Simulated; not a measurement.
## P6_3/mmc (COD entry) Sr2MgAl3, size series (48 atoms): support functions against a reference

Aim: test how closely localised support functions follow the reference on P6_3/mmc (COD entry) Sr2MgAl3, size series (48 atoms), and at what cost. A setting counts as converged where the r.m.s. difference of forces stays under 1 % of the r.m.s. force.

Main program and level: unnamed code; Kohn-Sham DFT, PBE, PAW (set soft_2), plane waves.

Most raw output is cut from this account.

## (1) Starting point

The cell holds 48 atoms: 16 Sr, 8 Mg and 24 Al. Its edges and angles: a = 12.740 Å, b = 12.740 Å, c = 10.140 Å, α = 90.0°, β = 90.0°, γ = 120.0°. It derives from Sr2MgAl3 (P6_3/mmc, COD entry), repeated 2×2×1. P6_3/mmc (COD entry) Sr2MgAl3 (cell 6.37, 6.37, 10.14, 90, 90, 120), 2 x 2 x 1 conventional cells; every coordinate displaced by a Gaussian of 0.08 Å.

## (2) Plane-wave single point

The first run uses the default basis; a harder plane-wave run follows as the reference for the support functions.

Input file input.yaml:

```yaml
crystal:
  lattice:
    - [12.7398, 0.0, 0.0]
    - [-6.3699, 11.03299, 0.0]
    - [0.0, 0.0, 10.14]
  atoms:
    - { symbol: Sr, position: [0.1669, 0.32327, 0.05948] }
    - { symbol: Sr, position: [0.33194, 0.16829, 0.55517] }
    - { symbol: Sr, position: [0.34004, 0.16929, 0.93599] }
    - { symbol: Sr, position: [0.17512, 0.33472, 0.43734] }
    - { symbol: Mg, position: [0.99173, 0.9897, 0.98986] }
    - { symbol: Mg, position: [0.99749, 0.00195, 0.51628] }
    - { symbol: Al, position: [0.42288, 0.32746, 0.23916] }
    - { symbol: Al, position: [0.16216, 0.07646, 0.24413] }
[... 36 atom lines left out ...]
    - { symbol: Al, position: [0.91574, 0.59302, 0.25888] }
    - { symbol: Al, position: [0.59532, 0.66441, 0.75874] }
    - { symbol: Al, position: [0.82589, 0.91577, 0.75104] }
    - { symbol: Al, position: [0.58559, 0.91154, 0.73759] }
kpoints:
  mp_grid: { grid: [2, 2, 2] }
hamiltonian:
  xc: pbe
scf:
  occupations: { method: methfessel_paxton, width: 0.15 }
output:
  forces: true
  stress: true
  populations: true
  dos:
    method: { smearing: { sigma: 0.15 } }
    de: 0.1
    projected: { site_lists: { Al: [Al], Mg: [Mg], Sr: [Sr] } }
  eigenvalues: true
  write_density: true
  write_potential: true
  volumetric_format: npy
```

Command:

```bash
dft run input.yaml --threads 4 --pin off --max-ram 8192MiB --backend cpu --events-out ev --progress --plain --runs-dir out
```

Wall time 69 s (4 threads of Arm Neoverse V2, shared host); peak memory 5.6 GiB; 4.6 min of CPU time.

The run gave:

| Property | Result |
| --- | --- |
| free energy | -85002.8962 eV |
| free energy per atom | -1770.8937 eV/atom |
| SCF cycles | 8 |
| pressure | -4.098 GPa |
| r.m.s. force component | 0.2104 eV/Å |
| longest force | 0.6884 eV/Å |
| Fermi energy | 5.535 eV |
| levels partly filled by over 2 per cent | 26 |
| spilling of the projection | 0.02228 |

The r.m.s. force component of 0.21 eV/Å sets the scale for the differences below.

## (3) Plane waves at 750 eV (750 eV)

A harder cutoff gives the support functions a reference with less basis error.

input.yaml, the sections that differ from step 2:

```yaml
output:
  forces: true
  eigenvalues: true
basis:
  ecutwfc: "750 eV"
# crystal, kpoints, hamiltonian, scf: as in step 2
```

It took 1.7 min on 4 threads; peak memory 5.8 GiB.

The program notes that it cut back its work space to fit the memory limit.

Forces differ from the reference by 0.077 meV/Å r.m.s., 0.037 % of their size, well within a tolerance of 1 %; the energy by -0.32 meV/atom. It took 1.7 min and 8 cycles; the reference's time can't be set against it, since the two runs asked for unlike analyses.

## (4) Support functions medium

The cell is solved in localised support functions. The level medium gives here a grid of 54×54×48 points and a radius of 4.62 Å. Besides, the program derives a nominal cutoff of 420 eV for this run, against the reference's 750.

This step: Kohn-Sham DFT, PBE, PAW (set soft_2), localised support functions (medium).

input.yaml, the sections that differ from step 3:

```yaml
scf:
  occupations: { method: methfessel_paxton, width: 0.15 }
  eigensolver: { kind: { support_functions: { accuracy: medium } } }
  max_iter: 150
output:
  forces: true
# crystal, kpoints, hamiltonian: as in step 3
# basis: removed
```

Elapsed: 57 s, on 4 threads; peak memory 2.5 GiB; 3.6 min of CPU time.

The program notes that the band table was not solved further than the SCF left it and it switched symmetry off.

Keys that differ from the reference: basis.ecutwfc removed, support_functions.accuracy = "medium" and scf.max_iter = 150.

Forces differ from the reference by 0.25 meV/Å r.m.s., 0.12 % of their size, well within a tolerance of 1 %. It took 0.56 times the reference's time (shared host, so rough).

## (5) Support functions low

The level low is asked for. Here it resolves to the same grid and radius as in the run with support functions medium, so the basis is not new. Besides, the program derives a nominal cutoff of 420 eV for this run, against the reference's 750.

This step: Kohn-Sham DFT, PBE, PAW (set soft_2), localised support functions (low).

input.yaml, the sections that differ from step 4:

```yaml
scf:
  occupations: { method: methfessel_paxton, width: 0.15 }
  eigensolver: { kind: { support_functions: { accuracy: low } } }
  max_iter: 150
# crystal, kpoints, hamiltonian, output: as in step 4
```

Elapsed: 53 s, on 4 threads; peak memory 2.5 GiB; 3.3 min of CPU time.

Keys that differ from the reference: basis.ecutwfc removed, support_functions.accuracy = "low" and scf.max_iter = 150.

Forces differ from the reference by 0.28 meV/Å r.m.s., 0.13 % of their size, well within a tolerance of 1 %. It took 0.52 times the reference's time (shared host, so rough).

## (6) Support functions high

The cell is solved in localised support functions. The level high gives here a grid of 60×60×48 points and a radius of 5.52 Å. Besides, the program derives a nominal cutoff of 420 eV for this run, against the reference's 750.

This step: Kohn-Sham DFT, PBE, PAW (set soft_2), localised support functions (high).

input.yaml, the sections that differ from step 5:

```yaml
scf:
  occupations: { method: methfessel_paxton, width: 0.15 }
  eigensolver: { kind: { support_functions: { accuracy: high } } }
  max_iter: 150
# crystal, kpoints, hamiltonian, output: as in step 5
```

Wall time 2.6 min (4 threads); peak memory 3.8 GiB; 10 min of CPU time.

Keys that differ from the reference: basis.ecutwfc removed, support_functions.accuracy = "high" and scf.max_iter = 150.

Forces differ from the reference by 0.054 meV/Å r.m.s., 0.026 % of their size, well within a tolerance of 1 %. It took 1.5 times the reference's time (shared host, so rough).

## (7) Support functions medium, spacing 0.444 Å (grid laid 0.425 Å)

The grid spacing sets how fine a wave the support functions can hold. The typed value is an upper bound: the grid laid has 30×30×24 points, 0.425 Å apart at most. Besides, the program derives a nominal cutoff of 420 eV for this run, against the reference's 750.

This step: Kohn-Sham DFT, PBE, PAW (set soft_2), localised support functions (medium).

input.yaml, the sections that differ from step 6:

```yaml
scf:
  occupations: { method: methfessel_paxton, width: 0.15 }
  eigensolver: { kind: { support_functions: { accuracy: medium, spacing: 0.444 } } }
  max_iter: 150
# crystal, kpoints, hamiltonian, output: as in step 6
```

Elapsed: 30 s, on 4 threads; peak memory 1.5 GiB.

The program notes that the forces don't sum to zero within tolerance and the grid leaves an egg-box force.

Forces differ from the reference by 1600 meV/Å r.m.s., 760 % of their size, far over a tolerance of 1 %; the energy by -470 meV/atom. It took 0.29 times the reference's time (shared host, so rough). The setting is coarser than the default on purpose.

## (8) Support functions medium, spacing 0.37 Å (grid laid 0.354 Å)

The grid spacing sets how fine a wave the support functions can hold. The typed value is an upper bound: the grid laid has 36×36×30 points, 0.354 Å apart at most. Besides, the program derives a nominal cutoff of 420 eV for this run, against the reference's 750.

input.yaml, the sections that differ from step 7:

```yaml
scf:
  occupations: { method: methfessel_paxton, width: 0.15 }
  eigensolver: { kind: { support_functions: { accuracy: medium, spacing: 0.37 } } }
  max_iter: 150
# crystal, kpoints, hamiltonian, output: as in step 7
```

Elapsed: 33 s, on 4 threads; peak memory 1.6 GiB.

Forces differ from the reference by 53 meV/Å r.m.s., 25 % of their size, far over a tolerance of 1 %; the energy by -33 meV/atom. It took 0.32 times the reference's time (shared host, so rough). The setting is coarser than the default on purpose.

## (9) Support functions medium, spacing 0.321 Å (grid laid 0.282 Å)

The grid spacing sets how fine a wave the support functions can hold. The typed value is an upper bound: the grid laid has 48×48×36 points, 0.282 Å apart at most. Besides, the program derives a nominal cutoff of 420 eV for this run, against the reference's 750.

input.yaml, the sections that differ from step 8:

```yaml
scf:
  occupations: { method: methfessel_paxton, width: 0.15 }
  eigensolver: { kind: { support_functions: { accuracy: medium, spacing: 0.321 } } }
  max_iter: 150
# crystal, kpoints, hamiltonian, output: as in step 8
```

Elapsed: 48 s, on 4 threads; peak memory 2 GiB; 2.9 min of CPU time.

Forces differ from the reference by 2.3 meV/Å r.m.s., 1.1 % of their size, over a tolerance of 1 %; the energy by -0.54 meV/atom. It took 0.47 times the reference's time (shared host, so rough). The setting is coarser than the default on purpose.

## (10) Support functions medium, spacing 0.284 Å (grid laid 0.282 Å)

The grid spacing sets how fine a wave the support functions can hold. The typed value is an upper bound, and the grid laid (48×48×36 points) is that of the run with spacing 0.321 Å. Besides, the program derives a nominal cutoff of 420 eV for this run, against the reference's 750.

input.yaml, the sections that differ from step 9:

```yaml
scf:
  occupations: { method: methfessel_paxton, width: 0.15 }
  eigensolver: { kind: { support_functions: { accuracy: medium, spacing: 0.284 } } }
  max_iter: 150
# crystal, kpoints, hamiltonian, output: as in step 9
```

Run time: 48 s. Hardware: 4 threads; peak memory 2 GiB; 3 min of CPU time.

Keys that differ from the reference: basis.ecutwfc removed, support_functions.accuracy = "medium", support_functions.spacing = 0.284 and scf.max_iter = 150.

Forces differ from the reference by 2.3 meV/Å r.m.s., 1.1 % of their size, over a tolerance of 1 %; the energy by +0.56 meV/atom. It took 0.47 times the reference's time (shared host, so rough).

## (11) Support functions medium, spacing 0.222 Å (grid laid 0.212 Å)

The grid spacing sets how fine a wave the support functions can hold. The typed value is an upper bound: the grid laid has 60×60×48 points, 0.212 Å apart at most. Besides, the program derives a nominal cutoff of 420 eV for this run, against the reference's 750.

input.yaml, the sections that differ from step 10:

```yaml
scf:
  occupations: { method: methfessel_paxton, width: 0.15 }
  eigensolver: { kind: { support_functions: { accuracy: medium, spacing: 0.222 } } }
  max_iter: 150
# crystal, kpoints, hamiltonian, output: as in step 10
```

Elapsed: 64 s, on 4 threads; peak memory 2.7 GiB.

Keys that differ from the reference: basis.ecutwfc removed, support_functions.accuracy = "medium", support_functions.spacing = 0.222 and scf.max_iter = 150.

Forces differ from the reference by 0.24 meV/Å r.m.s., 0.11 % of their size, well within a tolerance of 1 %. It took 0.62 times the reference's time (shared host, so rough).

## (12) Support functions medium, spacing 0.197 Å (grid laid 0.188 Å)

The grid spacing sets how fine a wave the support functions can hold. The typed value is an upper bound: the grid laid has 72×72×54 points, 0.188 Å apart at most. Besides, the program derives a nominal cutoff of 420 eV for this run, against the reference's 750.

input.yaml, the sections that differ from step 11:

```yaml
scf:
  occupations: { method: methfessel_paxton, width: 0.15 }
  eigensolver: { kind: { support_functions: { accuracy: medium, spacing: 0.197 } } }
  max_iter: 150
# crystal, kpoints, hamiltonian, output: as in step 11
```

Elapsed: 88 s, on 4 threads; peak memory 3.6 GiB.

Keys that differ from the reference: basis.ecutwfc removed, support_functions.accuracy = "medium", support_functions.spacing = 0.197 and scf.max_iter = 150.

Forces differ from the reference by 0.22 meV/Å r.m.s., 0.11 % of their size, well within a tolerance of 1 %. It took 0.86 times the reference's time (shared host, so rough).

## (13) What each setting buys

Each row is set against the plane-wave reference (Kohn-Sham DFT, PBE, PAW (set soft_2), plane waves; r.m.s. force component 0.210 eV/Å). Energies are set beside the reference only for runs with its functional, potentials and electron count. Times are for 4 threads of Arm Neoverse V2, shared host. The reference's time includes the DOS, the stress and grids, which some other runs skip.

| run | Δ force, r.m.s. (meV/Å) | share of r.m.s. force (%) | Δ energy (meV/atom) | cycles | time | host memory (GiB) |
| --- | --- | --- | --- | --- | --- | --- |
| reference | - | - | - | 8 | 69 s | 5.6 |
| plane waves at 750 eV (750 eV) | 0.077 | 0.0367 | -0.321 | 8 | 1.7 min | 5.8 |

## (14) All settings compared

Each row is set against the run with plane waves at 750 eV (Kohn-Sham DFT, PBE, PAW (set soft_2), plane waves; r.m.s. force component 0.210 eV/Å). Energies are set beside the reference only for runs with its functional, potentials and electron count. Times are for 4 threads of Arm Neoverse V2, shared host.

| run | Δ force, r.m.s. (meV/Å) | share of r.m.s. force (%) | Δ energy (meV/atom) | cycles | time | host memory (GiB) |
| --- | --- | --- | --- | --- | --- | --- |
| reference | - | - | - | 8 | 1.7 min | 5.8 |
| support functions medium | 0.249 | 0.118 | -0.0132 | 11 | 57 s | 2.5 |
| support functions low | 0.277 | 0.132 | -0.0114 | 9 | 53 s | 2.5 |
| support functions high | 0.054 | 0.0258 | -0.009 | 13 | 2.6 min | 3.8 |
| support functions medium, spacing 0.444 Å (grid laid 0.425 Å) | 1600 | 760 | -470 | 11 | 30 s | 1.5 |
| support functions medium, spacing 0.37 Å (grid laid 0.354 Å) | 52.7 | 25.0 | -32.8 | 11 | 33 s | 1.6 |
| support functions medium, spacing 0.321 Å (grid laid 0.282 Å) | 2.31 | 1.10 | -0.536 | 11 | 48 s | 2.0 |
| support functions medium, spacing 0.284 Å (grid laid 0.282 Å) | 2.33 | 1.11 | 0.564 | 11 | 48 s | 2.0 |
| support functions medium, spacing 0.222 Å (grid laid 0.212 Å) | 0.239 | 0.114 | -0.0124 | 11 | 64 s | 2.7 |
| support functions medium, spacing 0.197 Å (grid laid 0.188 Å) | 0.224 | 0.106 | -0.0043 | 11 | 88 s | 3.6 |

## (15) The first run in detail

The first run, on the default basis, asked for the full analyses, so its electronic structure is set out here.

Length of the force by element:

| element | coordination | atoms | mean length of the force (eV/Å) | spread | least | most |
| --- | --- | --- | --- | --- | --- | --- |
| Al | all | 24 | 0.262 | 0.142 | 0.0557 | 0.654 |
| Mg | all | 8 | 0.271 | 0.0995 | 0.161 | 0.452 |
| Sr | all | 16 | 0.453 | 0.136 | 0.204 | 0.688 |

States in the cell by windows of 0.5 eV, zero at the Fermi level; the larger projections on atomic orbitals stand beside the total:

| from (eV) | to (eV) | total | Al p | Al s | Sr s | Mg s |
| --- | --- | --- | --- | --- | --- | --- |
| -10 | -7 | 0.0 | 0.0 | 0.0 | 0.0 | 0.0 |
| -7 | -6.5 | 1.8 | 0.1 | 1.0 | 0.5 | 0.2 |
| -6.5 | -6 | 5.5 | 0.8 | 3.3 | 0.8 | 0.5 |
| -6 | -5.5 | 7.9 | 1.8 | 4.9 | 0.5 | 0.6 |
| -5.5 | -5 | 3.9 | 1.3 | 2.0 | 0.3 | 0.1 |
| -5 | -4.5 | 5.9 | 2.2 | 3.0 | 0.3 | 0.2 |
| -4.5 | -4 | 4.2 | 1.6 | 2.0 | 0.2 | 0.3 |
| -4 | -3.5 | 6.5 | 2.6 | 2.5 | 0.8 | 0.4 |
| -3.5 | -3 | 9.5 | 3.4 | 4.3 | 0.6 | 0.9 |
| -3 | -2.5 | 9.7 | 3.2 | 5.0 | 0.4 | 0.6 |
| -2.5 | -2 | 6.9 | 4.2 | 0.7 | 0.6 | 1.1 |
| -2 | -1.5 | 9.1 | 6.7 | 0.3 | 1.4 | 0.3 |
| -1.5 | -1 | 8.5 | 5.9 | 0.6 | 1.1 | 0.3 |
| -1 | -0.5 | 18.6 | 14.2 | 1.3 | 0.8 | 0.3 |
| -0.5 | 0 | 20.4 | 13.6 | 2.2 | 1.4 | 0.2 |
| 0 | 0.5 | 12.9 | 7.7 | 1.0 | 0.6 | 1.2 |
| 0.5 | 1 | 9.3 | 4.4 | 0.3 | 0.9 | 0.7 |
| 1 | 1.5 | 14.6 | 5.6 | 1.0 | 1.5 | 0.5 |
| 1.5 | 2 | 20.1 | 5.3 | 1.8 | 2.4 | 0.7 |

Between -26 and -10 eV lie 96 more states.

The stored curve holds about 214 of the 312 electrons; the rest, give or take the few that broadening carries across the Fermi level, lie in deeper levels below its range.

The levels nearest the highest filled one (over half full), pooled over k-points and spins:

| level less the highest filled one (eV) | occupation |
| --- | --- |
| -0.023 | 1.50 |
| -0.0167 | 1.44 |
| -0.0164 | 1.44 |
| -0.0065 | 1.34 |
| -0.0018 | 1.29 |
| 0 | 1.27 |
| 0.0432 | 0.788 |
| 0.0504 | 0.71 |
| 0.0627 | 0.582 |
| 0.0716 | 0.494 |
| 0.082 | 0.399 |
| 0.0933 | 0.305 |

Valence density in the ac plane at fractional y = 0.160, with atoms of Sr and Al within 0.2 Å of it. It is the smooth field of the valence electrons, not physical close to the nuclei.

Values in e/Å³, 13 rows by 16 columns, each cell a mean:
```
0.1 0.1 0.1 0.1 1.3 2.4 1.2 0.1 0.1 0.1 0.1 0.1 1.7 2.3 0.9 0.1
0.1 0.1 0.1 0.1 0.7 1.8 0.7 0.1 0.1 0.2 0.1 0.1 0.7 1.4 0.3 0.1
0.2 0.1 0.1 0.1 0.1 0.1 0.1 0.1 0.2 0.1 0.2 0.1 0.1 0.1 0.1 0.1
0.1 0.1 0.2 0.1 0.1 0.1 0.0 0.1 0.2 0.1 0.2 0.1 0.0 0.0 0.0 0.1
0.2 0.2 0.1 0.1 0.4 1.0 0.2 0.1 0.1 0.2 0.1 0.1 0.4 0.9 0.2 0.1
0.1 0.1 0.1 0.1 1.6 2.3 1.0 0.1 0.1 0.1 0.1 0.1 1.5 2.4 1.0 0.1
0.1 0.1 0.1 0.1 0.8 1.7 0.5 0.1 0.1 0.1 0.1 0.1 0.8 1.7 0.5 0.1
0.1 0.1 0.1 0.1 0.1 0.1 0.1 0.1 0.1 0.1 0.1 0.1 0.1 0.1 0.1 0.1
0.1 0.1 0.1 0.1 0.1 0.1 0.1 0.2 0.1 0.1 0.1 0.1 0.1 0.1 0.1 0.2
0.1 0.1 0.1 0.2 0.1 0.1 0.2 0.2 0.1 0.1 0.1 0.2 0.2 0.1 0.2 0.2
0.1 0.1 0.1 0.2 0.1 0.1 0.1 0.2 0.1 0.1 0.1 0.1 0.1 0.1 0.1 0.1
0.1 0.1 0.1 0.1 0.1 0.1 0.1 0.1 0.1 0.1 0.1 0.1 0.1 0.1 0.1 0.1
0.1 0.1 0.1 0.1 0.3 0.8 0.3 0.1 0.1 0.1 0.1 0.1 0.6 1.3 0.3 0.1
```
Columns run along a (12.7 Å), rows up along c (10.1 Å). Atoms in or near the plane, at fractional coordinates: Sr at (0.33, 0.56), Sr at (0.34, 0.94), Al at (0.08, 0.73), Sr at (0.83, 0.55), Sr at (0.83, 0.95), Al at (0.59, 0.75).

(Part 1 of 2 ends here.)

[Logs are printed without paths, hosts, clocks, repeated set-up lines and the standing remarks that a program may print on its own settings, such as how far it seeks lower states.]

[Hosts, paths, dates, database ids (printed as entryN), source tags and the programs' standing remarks are cut or masked in the printed files.]
